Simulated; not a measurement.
# LuPd3 (Pm-3m): phonons up a ladder of methods

Wanted: the same phonon run on LuPd3 (Pm-3m) at several levels of theory.

Program: an electronic-structure code. Level of theory: DFT PBEsol, scalar-relativistic, plane waves, PAW; PAW set soft_1, in the first sound run; inputs show where later runs differ. Results are calculated unless marked as measured.

Report form: the programs' logs are mostly left out.

## (1) The structure

Symmetry: Pm-3m, No. 221, cubic system. Conventional cell: a = 4.029 Å, b = 4.029 Å, c = 4.029 Å, α = 90.00°, β = 90.00°, γ = 90.00°. Lu has 12 Pd at 2.85 Å nearest. Pd has 4 Lu at 2.85 Å and 8 Pd at 2.85 Å nearest. Farther neighbours are not listed.

## (2) Bringing the structure to rest

The cell and atoms are relaxed, since residual forces and stress would shift the frequencies.

Input file input.yaml:

```yaml
crystal:
  lattice:
    - [4.029, 0.0, 0.0]
    - [0.0, 4.029, 0.0]
    - [0.0, 0.0, 4.029]
  atoms:
    - { symbol: Lu, position: [0.0, 0.0, 0.0] }
    - { symbol: Pd, position: [0.0, 0.5, 0.5] }
    - { symbol: Pd, position: [0.5, 0.0, 0.5] }
    - { symbol: Pd, position: [0.5, 0.5, 0.0] }
kpoints:
  mp_grid: { grid: [10, 10, 10] }
hamiltonian:
  xc: pbesol
  pseudopotentials: { kind: paw, paw: { folder: soft_1 }, xc_functional: pbe }
scf:
  occupations: { method: gaussian, width: 0.1 }
output:
  forces: true
  stress: true
  eigenvalues: true
  write_density: true
  write_potential: true
  elf: true
  volumetric_format: npy
relax:
  adjacent_minimum: "off"
  f_tol: 0.005
  max_steps: 80
  cell: { stress_tol: 0.05 }
```

On the command line:

```bash
$ dft run input.yaml --threads 4 --pin off --max-ram 16384MiB --backend cpu --events-out ev --progress --plain --runs-dir out
```

Elapsed: 14 s, on 4 threads of Arm Neoverse V2, shared host; peak memory 0.48 GiB.

Relaxation path:

```tsv
step	energy less that of the first step (eV)	largest force component (eV/Å)	pressure (GPa)	volume (Å³)
1	0.0000	0.0000	-1.29	65.40
2	0.0018	0.0000	1.91	64.09
3	-0.0024	0.0000	-0.03	64.87
4*	-0.0022	0.0000	-0.03	64.87
```

Relaxation steps marked * repeat the geometry before them on a plane-wave basis chosen anew for their cell, so energy and pressure can jump there. Relaxation step 2 was tried and not accepted.

Forces are held to the 48 operations that the run works with; a distortion that breaks them can't arise in this run.

```tsv
conventional cell, symmetrised	before	after	change
a (Å)	4.029	4.018	-0.3 %
b (Å)	4.029	4.018	-0.3 %
c (Å)	4.029	4.018	-0.3 %
volume (Å³/atom)	16.35	16.22	-0.8 %
```

Final coordinates:

```cif
data_structure
_symmetry_space_group_name_H-M 'P 1'
_symmetry_Int_Tables_number 1
_cell_length_a 4.0180
_cell_length_b 4.0180
_cell_length_c 4.0180
_cell_angle_alpha 90.000
_cell_angle_beta 90.000
_cell_angle_gamma 90.000
_cell_volume 64.87
loop_
_atom_site_label
_atom_site_type_symbol
_atom_site_fract_x
_atom_site_fract_y
_atom_site_fract_z
_atom_site_occupancy
Lu1 Lu 0.00000 0.00000 0.00000 1
Pd2 Pd 0.00000 0.50000 0.50000 1
Pd3 Pd 0.50000 0.00000 0.50000 1
Pd4 Pd 0.50000 0.50000 0.00000 1
```

This step gave:

| Property | Result |
| --- | --- |
| pressure | -0.02892 GPa |
| volume per atom | 16.22 Å³ |
| gap on the k-mesh | 0 eV |

Electrostatic potential energy in the ac plane at fractional y = 0.000, with atoms of Lu and Pd within 0.2 Å of it. With pseudopotentials it is smooth inside the atoms' cores, unlike the true potential.

Values in eV, 14 rows by 14 columns, each cell a mean:
```
-64 -57 -26   0  15  20  22  22  21  19  11  -6 -40 -60
-47 -36 -11   7  17  20  21  22  21  19  14   3 -21 -40
 -9  -4   8  14  18  19  18  18  18  19  17  13   3  -6
 10  11  15  17  17  13   6   4   9  15  17  17  14  11
 18  19  19  18  10  -6 -21 -25 -17  -2  15  19  19  19
 21  21  20  17  -1 -21 -40 -46 -34 -17   9  18  21  21
 22  22  21  16  -7 -30 -56 -64 -46 -25   4  18  22  22
 22  22  21  17  -4 -26 -49 -56 -40 -21   6  18  21  22
 19  20  20  18   7 -11 -26 -30 -21  -6  13  19  20  20
 14  15  17  18  15   7  -4  -7  -1  10  17  18  17  15
 -3   1  10  15  18  18  17  16  17  18  17  14   7   0
-32 -23  -3  10  17  20  21  21  20  19  15   8 -11 -26
-63 -53 -23   1  15  20  22  22  21  19  11  -4 -36 -57
-64 -63 -32  -3  14  19  22  22  21  18  10  -9 -47 -64
```
Columns run along a (4.0 Å; values clipped at the 3rd and 97th percentile), rows up along c (4.0 Å). Atoms in or near the plane, at fractional coordinates: Lu at (0.00, 0.00), Pd at (0.50, 0.50).

Valence density in the ac plane at fractional y = 0.000, with atoms of Lu and Pd within 0.2 Å of it. It is the smooth field of the valence electrons, not physical close to the nuclei.

Values in e/Å³, 14 rows by 14 columns, each cell a mean:
```
31 18  4  1  0  0  0  0  0  0  0  1  8 22
11  7  2  1  0  0  0  0  0  0  0  1  3  8
 2  1  1  0  0  0  0  0  0  0  0  0  1  1
 0  0  0  0  0  1  1  1  1  1  0  0  0  0
 0  0  0  0  1  2  5  5  4  2  1  0  0  0
 0  0  0  0  1  5 10 12  8  4  1  0  0  0
 0  0  0  0  2  7 14 16 12  5  1  0  0  0
 0  0  0  0  2  6 12 14 10  5  1  0  0  0
 0  0  0  0  1  3  6  7  5  2  1  0  0  0
 0  0  0  0  0  1  2  2  1  1  0  0  0  0
 1  1  0  0  0  0  0  0  0  0  0  0  1  1
 5  4  1  0  0  0  0  0  0  0  0  1  2  4
25 15  4  1  0  0  0  0  0  0  0  1  7 18
44 25  5  1  0  0  0  0  0  0  0  2 11 31
```
Columns run along a (4.0 Å), rows up along c (4.0 Å). Atoms in or near the plane, at fractional coordinates: Lu at (0.00, 0.00), Pd at (0.50, 0.50).

ELF in the ac plane at fractional y = 0.000, with atoms of Lu and Pd within 0.2 Å of it. It is the smooth field of the valence electrons, not physical close to the nuclei.

Values, 14 rows by 14 columns, each cell a mean:
```
0.79 0.84 0.77 0.42 0.10 0.14 0.22 0.24 0.20 0.12 0.17 0.54 0.84 0.83
0.85 0.83 0.62 0.26 0.11 0.18 0.24 0.25 0.23 0.16 0.12 0.35 0.74 0.84
0.60 0.50 0.25 0.12 0.18 0.24 0.25 0.25 0.25 0.23 0.14 0.14 0.35 0.54
0.20 0.16 0.12 0.16 0.25 0.31 0.36 0.36 0.34 0.30 0.22 0.14 0.12 0.17
0.10 0.12 0.19 0.24 0.35 0.44 0.44 0.42 0.45 0.42 0.30 0.23 0.16 0.12
0.18 0.20 0.23 0.26 0.40 0.44 0.33 0.29 0.38 0.45 0.34 0.25 0.23 0.20
0.24 0.24 0.24 0.27 0.42 0.39 0.24 0.22 0.29 0.42 0.36 0.25 0.25 0.24
0.22 0.23 0.24 0.27 0.41 0.42 0.28 0.24 0.33 0.44 0.36 0.25 0.24 0.22
0.12 0.14 0.20 0.25 0.37 0.45 0.42 0.39 0.44 0.44 0.31 0.24 0.18 0.14
0.10 0.10 0.13 0.20 0.29 0.37 0.41 0.42 0.40 0.35 0.25 0.18 0.11 0.10
0.48 0.39 0.19 0.12 0.20 0.25 0.27 0.27 0.26 0.24 0.16 0.12 0.26 0.42
0.80 0.75 0.48 0.19 0.13 0.20 0.24 0.24 0.23 0.19 0.12 0.25 0.62 0.77
0.82 0.85 0.75 0.39 0.10 0.14 0.23 0.24 0.20 0.12 0.16 0.50 0.83 0.84
0.72 0.82 0.80 0.48 0.10 0.12 0.22 0.24 0.18 0.10 0.20 0.60 0.85 0.79
```
Columns run along a (4.0 Å), rows up along c (4.0 Å). Atoms in or near the plane, at fractional coordinates: Lu at (0.00, 0.00), Pd at (0.50, 0.50).

In this step the volume went from 16.35 to 16.22 Å³/atom.

## (3) Tight relaxation

Phonons need a cell at rest on their own settings, so the relaxation is repeated with tight tolerances on forces and stress, using the mesh and the filling of the phonon run that follows.

Input file input.yaml:

```yaml
crystal:
  lattice:
    - [4.0179768399, 0.0, 0.0]
    - [0.0, 4.0179768399, 0.0]
    - [0.0, 0.0, 4.0179768399]
  atoms:
    - { symbol: Lu, position: [0.0, 0.0, 0.0] }
    - { symbol: Pd, position: [0.0, 0.5, 0.5] }
    - { symbol: Pd, position: [0.5, 0.0, 0.5] }
    - { symbol: Pd, position: [0.5, 0.5, 0.0] }
kpoints:
  mp_grid: { grid: [12, 12, 12] }
hamiltonian:
  xc: pbesol
  pseudopotentials: { kind: paw, paw: { folder: soft_1 }, xc_functional: pbe }
scf:
  occupations: { method: methfessel_paxton, width: 0.2 }
output:
  forces: true
  stress: true
  eigenvalues: true
relax:
  adjacent_minimum: "off"
  f_tol: 0.001
  max_steps: 60
  cell: { stress_tol: 0.01 }
```

Run time: 17 s. Hardware: 4 threads; peak memory 0.52 GiB; 67 s of CPU time.

Little changed from the start: no atom moved by 0.005 Å and no cell edge by 0.1 %.

Numbers from this step:

| Property | Result |
| --- | --- |
| pressure | -3.85e-5 GPa |
| volume per atom | 16.21 Å³ |

The forces vanish by symmetry and the pressure is 0.000 GPa, within the tolerances set. The cell now holds 16.21 Å³/atom.

## (4) Phonons at this level, level PBEsol, PAW; PAW set soft 1

Phonons at the base level, against which the other rungs are read.

input.yaml, the sections that differ from step 3:

```yaml
crystal:
  lattice:
    - [4.0177273281, 0.0, 0.0]
    - [0.0, 4.0177273281, 0.0]
    - [0.0, 0.0, 4.0177273281]
  atoms:
    - { symbol: Lu, position: [0.0, 0.0, 0.0] }
    - { symbol: Pd, position: [0.0, 0.5, 0.5] }
    - { symbol: Pd, position: [0.5, 0.0, 0.5] }
    - { symbol: Pd, position: [0.5, 0.5, 0.0] }
output:
  eigenvalues: true
phonons:
  method: dfpt
# kpoints, hamiltonian, scf: as in step 3
# relax: removed
```

It took 1.9 min on 4 threads; peak memory 3 GiB; 7.2 min of CPU time.

Numbers from this step:

```
sum-rule residual before enforcement                    : 9.29e-5 eV/Å²
point group                                             : m-3m
highest optical mode at the zone centre (no LO-TO term) : 183.2 cm⁻¹
lowest optical zone-centre mode                         : 115.6 cm⁻¹
```

Patterns of degenerate modes are one choice out of their space. The modes at Γ (shares of kinetic energy by element, %):

```tsv
mode	frequency (cm⁻¹)	symmetry	Lu %	Pd %
1	0.0	acoustic	35	65
2	0.0	acoustic	35	65
3	0.0	acoustic	35	65
4	115.6	T1u	52	48
5	115.6	T1u	52	48
6	115.6	T1u	52	48
7	139.5	T2u	0	100
8	139.5	T2u	0	100
9	139.5	T2u	0	100
10	183.2	T1u	13	87
11	183.2	T1u	13	87
12	183.2	T1u	13	87
```

Displacements in mode 4 (115.6 cm⁻¹), the largest set to 1:
```
Lu1  0.00 -0.51  0.84
Pd2  0.00  0.11 -0.19
Pd3  0.00  0.60 -0.19
Pd4  0.00  0.11 -1.00
```

Displacements in mode 9 (139.5 cm⁻¹), the largest set to 1:
```
Lu1  0.00  0.00  0.00
Pd2  0.00  0.24  1.00
Pd3  0.17  0.00 -1.00
Pd4 -0.17 -0.24  0.00
```

Acoustic zeros apart, the lowest mode solved is real, 116 cm⁻¹.

## (5) Relaxation at the next level

LDA is the simplest rung. It overbinds, so a smaller cell is to be expected. The cell is relaxed at this level first, starting from the base cell; the level goes from PBEsol, PAW; PAW set soft_1 to LDA, PAW; PAW set soft_1.

This step: DFT LDA, scalar-relativistic, plane waves, PAW; PAW set soft_1.

input.yaml, the sections that differ from step 4:

```yaml
hamiltonian:
  xc: lda
  pseudopotentials: { kind: paw, paw: { folder: soft_1 }, xc_functional: pbe }
output:
  forces: true
  stress: true
  eigenvalues: true
relax:
  adjacent_minimum: "off"
  f_tol: 0.001
  max_steps: 60
  cell: { stress_tol: 0.01 }
# crystal, kpoints, scf: as in step 4
# phonons: removed
```

Run time: 27 s. Hardware: 4 threads; peak memory 0.51 GiB.

Relaxation path:

```tsv
step	energy less that of the first step (eV)	largest force component (eV/Å)	pressure (GPa)	volume (Å³)
1	0.0000	0.0000	-5.25	64.85
2	0.0438	0.0000	9.31	59.88
3	-0.0354	0.0000	-0.52	62.97
4	-0.0357	0.0000	0.03	62.77
5	-0.0357	0.0000	0.00	62.78
6*	-0.0351	0.0000	0.00	62.78
```

Relaxation steps marked * repeat the geometry before them on a plane-wave basis chosen anew for their cell, so energy and pressure can jump there. Relaxation step 2 was tried and not accepted.

The run keeps the 48 symmetry operations that it works with, so distortions that break them were not tested.

```tsv
conventional cell, symmetrised	before	after	change
a (Å)	4.018	3.974	-1.1 %
b (Å)	4.018	3.974	-1.1 %
c (Å)	4.018	3.974	-1.1 %
volume (Å³/atom)	16.21	15.69	-3.2 %
```

Final coordinates:

```xyz
4
Lattice="3.9744 0.0000 0.0000 0.0000 3.9744 0.0000 0.0000 0.0000 3.9744" Properties=species:S:1:pos:R:3 pbc="T T T"
Lu    0.0000    0.0000    0.0000
Pd    0.0000    1.9872    1.9872
Pd    1.9872    0.0000    1.9872
Pd    1.9872    1.9872    0.0000
```

Numbers from this step:

```
pressure        : 0.002623 GPa
volume per atom : 15.69 Å³
```

The volume is 15.69 Å³/atom, -3.2 % against the base level.

The cell shrank by 3.2 % in volume.

## (6) Phonons at this level, level LDA, PAW; PAW set soft 1

Phonons at this level's own cell.

input.yaml, the sections that differ from step 5:

```yaml
crystal:
  lattice:
    - [3.974418155, 0.0, 0.0]
    - [0.0, 3.974418155, 0.0]
    - [0.0, 0.0, 3.974418155]
  atoms:
    - { symbol: Lu, position: [0.0, 0.0, 0.0] }
    - { symbol: Pd, position: [0.0, 0.5, 0.5] }
    - { symbol: Pd, position: [0.5, 0.0, 0.5] }
    - { symbol: Pd, position: [0.5, 0.5, 0.0] }
output:
  eigenvalues: true
phonons:
  method: dfpt
# kpoints, hamiltonian, scf: as in step 5
# relax: removed
```

Wall time 1.9 min (4 threads); peak memory 2.9 GiB; 7.1 min of CPU time.

This step gave:

| Quantity | Value |
| --- | --- |
| sum-rule residual before enforcement | 1.04e-4 eV/Å² |
| highest optical mode at the zone centre (no LO-TO term) | 191.6 cm⁻¹ |
| lowest optical zone-centre mode | 119.7 cm⁻¹ |

The highest optical mode at the zone centre (no LO-TO term) is 191.6 cm⁻¹, +8.4 cm⁻¹ against the base run, at a volume -3.2 % from the base. Acoustic zeros apart, the lowest mode solved is real, 120 cm⁻¹.

## (7) Summary of results

```json
{"highest optical mode at the zone centre (no LO-TO term), PBEsol, PAW; PAW set soft_1": "183 cm⁻¹", "highest optical mode at the zone centre (no LO-TO term), LDA, PAW; PAW set soft_1": "192 cm⁻¹"}
```

What this shows: Across the rungs the highest optical mode at the zone centre (no LO-TO term) spans 183 cm⁻¹ (PBEsol, PAW; PAW set soft_1) to 192 cm⁻¹ (LDA, PAW; PAW set soft_1), a spread of 4.6 % of the base value, while the cell spans 15.69 (LDA, PAW; PAW set soft_1) to 16.21 Å³/atom (PBEsol, PAW; PAW set soft_1). The phonon runs cost from 7.1 min (LDA, PAW; PAW set soft_1) to 7.2 min (PBEsol, PAW; PAW set soft_1) of CPU time. The lowest optical mode at Γ spans 116 cm⁻¹ (PBEsol, PAW; PAW set soft_1) to 120 cm⁻¹ (LDA, PAW; PAW set soft_1). With no gap, or one that is small against the smearing, the frequencies hang on the k mesh and the smearing, most of all near Kohn anomalies. The phonon runs are without spin polarisation, although the cell has an odd electron count. Spin-orbit coupling is left out, which can matter for the heavy elements here. The PAW files were made for PBE and serve the other functionals too. These are harmonic frequencies at zero temperature: anharmonic shifts, linewidths and thermal expansion are left out.

[Logs are printed without paths, hosts, clocks, repeated set-up lines and the standing remarks that a program may print on its own settings, such as how far it seeks lower states.]

[Hosts, paths, dates, database ids (printed as entryN), source tags and the programs' standing remarks are cut or masked in the printed files.]
